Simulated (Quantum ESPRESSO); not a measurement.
# YN under biaxial strain, [001] free, part 2 of 3

How do the gap, the valleys and the masses of YN change in a film strained to its substrate, grown along [001]? The cell was relaxed beforehand at this level; its volume lies 1.8 % over that of the starting entry.

Quantum ESPRESSO 7.5; DFT PBE, scalar-relativistic, plane waves, PseudoDojo norm-conserving pseudopotentials, table sr-pbe-0.4.1-standard.

So far, gap (eV): step 4 (band edges, strain +0 %) 0.210; step 6 (strain -0.005) 0.180; step 8 (strain 0.005) 0.187.

**9. Cell, strain -1 %**

The cell differs from the one that the last finished run ended in (a 3.473 → 3.461 Å, b 3.473 → 3.461 Å, c 3.486 → 3.434 Å, α 59.9 → 60.3°, β 59.9 → 60.3°, γ 60.2 → 59.5°).

Input file scf.in:

```
 &control
    calculation='scf',
    prefix='x',
    outdir='./tmp',
    pseudo_dir='./pseudo',
    tprnfor=.true.,
    tstress=.true.,
 /
 &system
    ibrav=0,
    nat=2,
    ntyp=2,
    ecutwfc=84.0,
    occupations='smearing',
    smearing='gaussian',
    degauss=0.001,
 /
 &electrons
    conv_thr=1.0d-10,
    mixing_beta=0.7,
    electron_maxstep=100,
 /
ATOMIC_SPECIES
 Y      88.9058  Y.upf
 N      14.0070  N.upf
CELL_PARAMETERS angstrom
     0.000000000    2.428336425    2.466000396
     2.428336425    0.000000000    2.466000396
     2.428336425    2.428336425    0.000000000
ATOMIC_POSITIONS crystal
 Y      0.000000000   0.000000000   0.000000000
 N      0.500000000   0.500000000   0.500000000
K_POINTS automatic
 10 10 10 0 0 0
```

Command:

```sh
$ OMP_NUM_THREADS=1 mpirun -n 4 pw.x -nk 4 -in scf.in > scf.out
```

Log:

```text
[banner, memory and clock lines left out]
Program PWSCF v.7.5

     Message from routine setup:
     using ibrav=0 with symmetry is DISCOURAGED, use correct ibrav instead

     G-vector sticks info

     bravais-lattice index     =            0
     lattice parameter (alat)  =       6.5402  a.u.
     unit-cell volume          =     196.2626 (a.u.)^3
     number of atoms/cell      =            2
     number of atomic types    =            2
[...]
Total force =     0.000000     Total SCF correction =     0.000000

     Computing stress (Cartesian axis) and pressure

          total   stress  (Ry/bohr**3)                   (kbar)     P=       25.18
   0.00025675  -0.00000000   0.00000000           37.77       -0.00        0.00
  -0.00000000   0.00025675   0.00000000           -0.00       37.77        0.00
   0.00000000   0.00000000   0.00000004            0.00        0.00        0.01

     XML data file, charge density, pseudopotentials, collected wavefunctions
[key lines of the parts left out:]
!    total energy              =    -102.59694265 Ry
the Fermi energy is    12.3325 ev
convergence has been achieved in  14 iterations
```

Run time: 19 s. Hardware: 4 MPI ranks of Arm Neoverse V1, shared host; peak memory 0.22 GiB; 76 s of CPU time.

With a free strain of +0.54 %, built into this cell, the stress on the free axis is gone.

**10. Band edges, strain -1 %**

Input file bands.in:

```
 &control
  verbosity = 'high'
    calculation='bands',
    prefix='x',
    outdir='./tmp',
    pseudo_dir='./pseudo',
 /
 &system
  nbnd = 16
    ibrav=0,
    nat=2,
    ntyp=2,
    ecutwfc=84.0,
    occupations='smearing',
    smearing='gaussian',
    degauss=0.001,
 /
 &electrons
  diago_full_acc = .true.
  diago_thr_init = 1.0d-9
    conv_thr=1.0d-10,
    mixing_beta=0.7,
    electron_maxstep=100,
 /
ATOMIC_SPECIES
 Y      88.9058  Y.upf
 N      14.0070  N.upf
CELL_PARAMETERS angstrom
     0.000000000    2.428336425    2.466000396
     2.428336425    0.000000000    2.466000396
     2.428336425    2.428336425    0.000000000
ATOMIC_POSITIONS crystal
 Y      0.000000000   0.000000000   0.000000000
 N      0.500000000   0.500000000   0.500000000
K_POINTS crystal
 159
   0.000000000  0.500000000  0.500000000 1
   0.000000000  0.515459270  0.515459270 1
   0.015459270  0.500000000  0.515459270 1
   0.015699046  0.515699046  0.500000000 1
   0.010931355  0.510931355  0.521862709 1
  -0.010931355  0.510931355  0.500000000 1
   0.011100902  0.522032256  0.510931355 1
  -0.011100902  0.499830453  0.510931355 1
      [... 151 more points cut here ...]
```

Command:

```sh
$ OMP_NUM_THREADS=1 mpirun -n 4 pw.x -nk 4 -in bands.in > bands.out
```

Log:

```text
[banner, memory and clock lines left out]
Program PWSCF v.7.5

     Atomic positions and unit cell read from directory:
     ./tmp/x.save/

     Message from routine setup:
     using ibrav=0 with symmetry is DISCOURAGED, use correct ibrav instead

     G-vector sticks info

     bravais-lattice index     =            0
     lattice parameter (alat)  =       6.5402  a.u.
     unit-cell volume          =     196.2626 (a.u.)^3
     number of atoms/cell      =            2
     number of atomic types    =            2
     number of electrons       =        16.00
[...]
k = 0.7346 0.0000-0.0000 (  2534 PWs)   bands (ev):

   -28.3828  -9.0506  -8.5421  -8.5260  -0.2259  10.7871  11.8077  11.8822
[...]
k = 0.7126 0.0220-0.0000 (  2534 PWs)   bands (ev):

[...]
k = 0.7126 0.0000 0.0220 (  2534 PWs)   bands (ev):

[...]
[... levels at further points cut ...]
          k = 0.0095-0.0095-0.0095 (  2611 PWs)   bands (ev):

   -28.5454  -8.2057  -8.1916  -8.1901  -0.6356  12.1987  12.2638  12.2678
    15.3198  15.4542  15.4560  16.4209  17.3768  17.5127  23.1805  35.5208

     XML data file, pseudopotentials, collected wavefunctions
```

Run time: 18 s. Hardware: 4 MPI ranks; peak memory 0.22 GiB.

Principal masses from central differences at 0.008 and 0.03 1/Å; none where several bands meet, where no mass tensor could be fitted or where the gap at the point is too small for a parabola; 0.04 and 0.08 1/Å away from Γ, extrapolated to zero step, since the plane-wave count jumps with k. Band extrema:

```
      band  point   k1   k2   k3  valleys in the zone  degeneracy  E - E_VBM (eV)  direct gap there (eV)  m1 (m_e)  m2 (m_e)  m3 (m_e)  DOS mass of one valley (m_e)  conductivity mass (m_e)  non-parabolicity (1/eV)
conduction      X    0  0.5  0.5                    2           1           0.149                   0.54     0.107     0.109      1.15                         0.237                    0.154                     0.88
conduction      X  0.5  0.5    0                    1           1          0.1918                 0.5673     0.105     0.105      1.16                         0.234                    0.151                     0.89
   valence      Γ    0    0    0                    1           2               0                  3.041         -         -         -                             -                        -                        -
```

The gap is 0.149 eV, -61 meV against the first member of the series.

**11. Cell, strain +1 %**

The cell differs from the one that the last finished run ended in (a 3.461 → 3.478 Å, b 3.461 → 3.478 Å, c 3.434 → 3.504 Å, α 60.3 → 59.8°, β 60.3 → 59.8°, γ 59.5 → 60.5°).

Changes to scf.in since step 9:

```diff
@@ -26,5 +26,5 @@
 CELL_PARAMETERS angstrom
-     0.000000000    2.428336425    2.466000396
-     2.428336425    0.000000000    2.466000396
-     2.428336425    2.428336425    0.000000000
+     0.000000000    2.477393727    2.440421328
+     2.477393727    0.000000000    2.440421328
+     2.477393727    2.477393727    0.000000000
 ATOMIC_POSITIONS crystal
```

Command:

```sh
$ OMP_NUM_THREADS=1 mpirun -n 4 pw.x -nk 4 -in scf.in > scf.out
```

Log:

```text
[banner, memory and clock lines left out]
Program PWSCF v.7.5

     Message from routine setup:
     using ibrav=0 with symmetry is DISCOURAGED, use correct ibrav instead

     G-vector sticks info

     bravais-lattice index     =            0
     lattice parameter (alat)  =       6.5716  a.u.
     unit-cell volume          =     202.1536 (a.u.)^3
     number of atoms/cell      =            2
     number of atomic types    =            2
[...]
Total force =     0.000000     Total SCF correction =     0.000000

     Computing stress (Cartesian axis) and pressure

          total   stress  (Ry/bohr**3)                   (kbar)     P=      -22.05
  -0.00022463  -0.00000000   0.00000000          -33.04       -0.00        0.00
  -0.00000000  -0.00022463   0.00000000           -0.00      -33.04        0.00
   0.00000000   0.00000000  -0.00000036            0.00        0.00       -0.05

     XML data file, charge density, pseudopotentials, collected wavefunctions
[key lines of the parts left out:]
!    total energy              =    -102.59698776 Ry
the Fermi energy is    11.9605 ev
convergence has been achieved in  13 iterations
```

Elapsed: 18 s, on 4 MPI ranks; peak memory 0.22 GiB; 72 s of CPU time.

With a free strain of -0.51 %, built into this cell, the stress on the free axis is gone.

**12. Band edges, strain +1 %**

Input file bands.in:

```
 &control
  verbosity = 'high'
    calculation='bands',
    prefix='x',
    outdir='./tmp',
    pseudo_dir='./pseudo',
 /
 &system
  nbnd = 16
    ibrav=0,
    nat=2,
    ntyp=2,
    ecutwfc=84.0,
    occupations='smearing',
    smearing='gaussian',
    degauss=0.001,
 /
 &electrons
  diago_full_acc = .true.
  diago_thr_init = 1.0d-9
    conv_thr=1.0d-10,
    mixing_beta=0.7,
    electron_maxstep=100,
 /
ATOMIC_SPECIES
 Y      88.9058  Y.upf
 N      14.0070  N.upf
CELL_PARAMETERS angstrom
     0.000000000    2.477393727    2.440421328
     2.477393727    0.000000000    2.440421328
     2.477393727    2.477393727    0.000000000
ATOMIC_POSITIONS crystal
 Y      0.000000000   0.000000000   0.000000000
 N      0.500000000   0.500000000   0.500000000
K_POINTS crystal
 159
   0.000000000  0.500000000  0.500000000 1
   0.000000000  0.515771578  0.515771578 1
   0.015771578  0.500000000  0.515771578 1
   0.015536205  0.515536205  0.500000000 1
   0.011152190  0.511152190  0.522304380 1
  -0.011152190  0.511152190  0.500000000 1
   0.010985756  0.522137946  0.511152190 1
  -0.010985756  0.500166434  0.511152190 1
      [... 151 more points cut here ...]
```

Command:

```sh
$ OMP_NUM_THREADS=1 mpirun -n 4 pw.x -nk 4 -in bands.in > bands.out
```

Log:

```text
[banner, memory and clock lines left out]
Program PWSCF v.7.5

     Atomic positions and unit cell read from directory:
     ./tmp/x.save/

     Message from routine setup:
     using ibrav=0 with symmetry is DISCOURAGED, use correct ibrav instead

     G-vector sticks info

     bravais-lattice index     =            0
     lattice parameter (alat)  =       6.5716  a.u.
     unit-cell volume          =     202.1536 (a.u.)^3
     number of atoms/cell      =            2
     number of atomic types    =            2
     number of electrons       =        16.00
[...]
k = 0.7240-0.0000-0.0000 (  2628 PWs)   bands (ev):

   -28.9509  -9.5390  -9.0553  -9.0436  -0.5524  10.2330  11.4105  11.4776
[...]
k = 0.7019 0.0221 0.0000 (  2618 PWs)   bands (ev):

[...]
k = 0.7019 0.0000 0.0221 (  2636 PWs)   bands (ev):

[...]
[... levels at further points cut ...]
          k = 0.0096-0.0096-0.0096 (  2669 PWs)   bands (ev):

   -29.0887  -8.7671  -8.7658  -8.7521  -0.9767  11.8064  11.8111  11.8711
    14.9068  14.9085  15.0337  15.7571  16.7869  17.0148  22.6679  34.4786

     XML data file, pseudopotentials, collected wavefunctions
```

Run time: 14 s. Hardware: 4 MPI ranks; peak memory 0.22 GiB.

Principal masses from central differences at 0.008 and 0.03 1/Å; none where several bands meet, where no mass tensor could be fitted or where the gap at the point is too small for a parabola; 0.04 and 0.08 1/Å away from Γ, extrapolated to zero step, since the plane-wave count jumps with k. Band extrema:

```
      band  point   k1   k2   k3  valleys in the zone  degeneracy  E - E_VBM (eV)  direct gap there (eV)  m1 (m_e)  m2 (m_e)  m3 (m_e)  DOS mass of one valley (m_e)  conductivity mass (m_e)  non-parabolicity (1/eV)
conduction      X    0  0.5  0.5                    2           1          0.2087                 0.6098     0.117     0.117       1.2                         0.255                    0.168                      0.8
conduction      X  0.5  0.5    0                    1           1          0.1649                 0.6518      0.12      0.12       1.2                         0.258                    0.171                     0.79
   valence      Γ    0    0    0                    1           1               0                  3.024     0.168      1.04      1.04                         0.568                    0.381                        -
```

The gap is 0.165 eV, -45 meV against the first member of the series.

**13. Cell, strain -1.5 %**

The cell differs from the one that the last finished run ended in (a 3.478 → 3.457 Å, b 3.478 → 3.457 Å, c 3.504 → 3.417 Å, α 59.8 → 60.4°, β 59.8 → 60.4°, γ 60.5 → 59.2°).

Changes to scf.in since step 11:

```diff
@@ -26,5 +26,5 @@
 CELL_PARAMETERS angstrom
-     0.000000000    2.477393727    2.440421328
-     2.477393727    0.000000000    2.440421328
-     2.477393727    2.477393727    0.000000000
+     0.000000000    2.416072100    2.472723063
+     2.416072100    0.000000000    2.472723063
+     2.416072100    2.416072100    0.000000000
 ATOMIC_POSITIONS crystal
```

Command:

```sh
$ OMP_NUM_THREADS=1 mpirun -n 4 pw.x -nk 4 -in scf.in > scf.out
```

Log:

```text
[banner, memory and clock lines left out]
Program PWSCF v.7.5

     Message from routine setup:
     using ibrav=0 with symmetry is DISCOURAGED, use correct ibrav instead

     G-vector sticks info

     bravais-lattice index     =            0
     lattice parameter (alat)  =       6.5330  a.u.
     unit-cell volume          =     194.8148 (a.u.)^3
     number of atoms/cell      =            2
     number of atomic types    =            2
[...]
Total force =     0.000000     Total SCF correction =     0.000000

     Computing stress (Cartesian axis) and pressure

          total   stress  (Ry/bohr**3)                   (kbar)     P=       39.06
   0.00039806  -0.00000000   0.00000000           58.56       -0.00        0.00
  -0.00000000   0.00039806   0.00000000           -0.00       58.56        0.00
   0.00000000   0.00000000   0.00000039            0.00        0.00        0.06

     XML data file, charge density, pseudopotentials, collected wavefunctions
[key lines of the parts left out:]
!    total energy              =    -102.59629506 Ry
the Fermi energy is    12.4565 ev
convergence has been achieved in  12 iterations
```

Elapsed: 17 s, on 4 MPI ranks; peak memory 0.22 GiB.

With a free strain of +0.81 %, built into this cell, the stress on the free axis is gone.

**14. Band edges, strain -1.5 %**

Input file bands.in:

```
 &control
  verbosity = 'high'
    calculation='bands',
    prefix='x',
    outdir='./tmp',
    pseudo_dir='./pseudo',
 /
 &system
  nbnd = 16
    ibrav=0,
    nat=2,
    ntyp=2,
    ecutwfc=84.0,
    occupations='smearing',
    smearing='gaussian',
    degauss=0.001,
 /
 &electrons
  diago_full_acc = .true.
  diago_thr_init = 1.0d-9
    conv_thr=1.0d-10,
    mixing_beta=0.7,
    electron_maxstep=100,
 /
ATOMIC_SPECIES
 Y      88.9058  Y.upf
 N      14.0070  N.upf
CELL_PARAMETERS angstrom
     0.000000000    2.416072100    2.472723063
     2.416072100    0.000000000    2.472723063
     2.416072100    2.416072100    0.000000000
ATOMIC_POSITIONS crystal
 Y      0.000000000   0.000000000   0.000000000
 N      0.500000000   0.500000000   0.500000000
K_POINTS crystal
 159
   0.000000000  0.500000000  0.500000000 1
   0.000000000  0.515381193  0.515381193 1
   0.015381193  0.500000000  0.515381193 1
   0.015741844  0.515741844  0.500000000 1
   0.010876146  0.510876146  0.521752291 1
  -0.010876146  0.510876146  0.500000000 1
   0.011131165  0.522007310  0.510876146 1
  -0.011131165  0.499744981  0.510876146 1
      [... 151 more points cut here ...]
```

Command:

```sh
$ OMP_NUM_THREADS=1 mpirun -n 4 pw.x -nk 4 -in bands.in > bands.out
```

Log:

```text
[banner, memory and clock lines left out]
Program PWSCF v.7.5

     Atomic positions and unit cell read from directory:
     ./tmp/x.save/

     Message from routine setup:
     using ibrav=0 with symmetry is DISCOURAGED, use correct ibrav instead

     G-vector sticks info

     bravais-lattice index     =            0
     lattice parameter (alat)  =       6.5330  a.u.
     unit-cell volume          =     194.8148 (a.u.)^3
     number of atoms/cell      =            2
     number of atomic types    =            2
     number of electrons       =        16.00
[...]
k = 0.7375 0.0000-0.0000 (  2510 PWs)   bands (ev):

   -28.2368  -8.9272  -8.4160  -8.3900  -0.1446  10.9320  11.8913  12.0059
[...]
k = 0.7154 0.0220 0.0000 (  2520 PWs)   bands (ev):

[...]
k = 0.7154 0.0000 0.0220 (  2520 PWs)   bands (ev):

[...]
[... levels at further points cut ...]
          k = 0.0095-0.0095-0.0095 (  2561 PWs)   bands (ev):

   -28.4065  -8.0659  -8.0445  -8.0429  -0.5488  12.2813  12.3815  12.3854
    15.3913  15.5965  15.5983  16.5195  17.5423  17.6997  23.3133  35.7016

     XML data file, pseudopotentials, collected wavefunctions
```

Wall time 18 s (4 MPI ranks); peak memory 0.22 GiB.

Principal masses from central differences at 0.008 and 0.03 1/Å; none where several bands meet, where no mass tensor could be fitted or where the gap at the point is too small for a parabola; 0.04 and 0.08 1/Å away from Γ, extrapolated to zero step, since the plane-wave count jumps with k. Band extrema:

```
      band  point   k1   k2   k3  valleys in the zone  degeneracy  E - E_VBM (eV)  direct gap there (eV)  m1 (m_e)  m2 (m_e)  m3 (m_e)  DOS mass of one valley (m_e)  conductivity mass (m_e)  non-parabolicity (1/eV)
conduction      X    0  0.5  0.5                    2           1           0.118                 0.5029     0.103     0.107      1.13                         0.232                    0.151                     0.91
conduction      X  0.5  0.5    0                    1           1          0.1817                 0.5446     0.102     0.102      1.14                         0.227                    0.146                     0.93
   valence      Γ    0    0    0                    1           2               0                  2.995         -         -         -                             -                        -                        -
```

The gap is 0.118 eV, -92 meV against the first member of the series.

**15. Cell, strain +1.5 %**

The cell differs from the one that the last finished run ended in (a 3.457 → 3.482 Å, b 3.457 → 3.482 Å, c 3.417 → 3.521 Å, α 60.4 → 59.6°, β 60.4 → 59.6°, γ 59.2 → 60.7°).

Changes to scf.in since step 13:

```diff
@@ -26,5 +26,5 @@
 CELL_PARAMETERS angstrom
-     0.000000000    2.416072100    2.472723063
-     2.416072100    0.000000000    2.472723063
-     2.416072100    2.416072100    0.000000000
+     0.000000000    2.489658052    2.434429978
+     2.489658052    0.000000000    2.434429978
+     2.489658052    2.489658052    0.000000000
 ATOMIC_POSITIONS crystal
```

Command:

```sh
$ OMP_NUM_THREADS=1 mpirun -n 4 pw.x -nk 4 -in scf.in > scf.out
```

Log:

```text
[banner, memory and clock lines left out]
Program PWSCF v.7.5

     Message from routine setup:
     using ibrav=0 with symmetry is DISCOURAGED, use correct ibrav instead

     G-vector sticks info

     bravais-lattice index     =            0
     lattice parameter (alat)  =       6.5802  a.u.
     unit-cell volume          =     203.6589 (a.u.)^3
     number of atoms/cell      =            2
     number of atomic types    =            2
[...]
Total force =     0.000000     Total SCF correction =     0.000000

     Computing stress (Cartesian axis) and pressure

          total   stress  (Ry/bohr**3)                   (kbar)     P=      -32.05
  -0.00032635   0.00000000   0.00000000          -48.01        0.00        0.00
  -0.00000000  -0.00032635   0.00000000           -0.00      -48.01        0.00
   0.00000000   0.00000000  -0.00000093            0.00        0.00       -0.14

     XML data file, charge density, pseudopotentials, collected wavefunctions
[key lines of the parts left out:]
!    total energy              =    -102.59643578 Ry
the Fermi energy is    11.8572 ev
convergence has been achieved in  13 iterations
```

Elapsed: 18 s, on 4 MPI ranks; peak memory 0.22 GiB; 73 s of CPU time.

With a free strain of -0.75 %, built into this cell, the stress on the free axis is gone.

(Part 2 of 3 ends here.)

[Launcher and loader lines and one remark on files are left out of these logs.]

[Logs are printed without paths, hosts, clocks, repeated set-up lines and the standing remarks that a program may print on its own settings, such as how far it seeks lower states.]

[Hosts, paths, dates, database ids (printed as entryN), source tags and the programs' standing remarks are cut or masked in the printed files.]
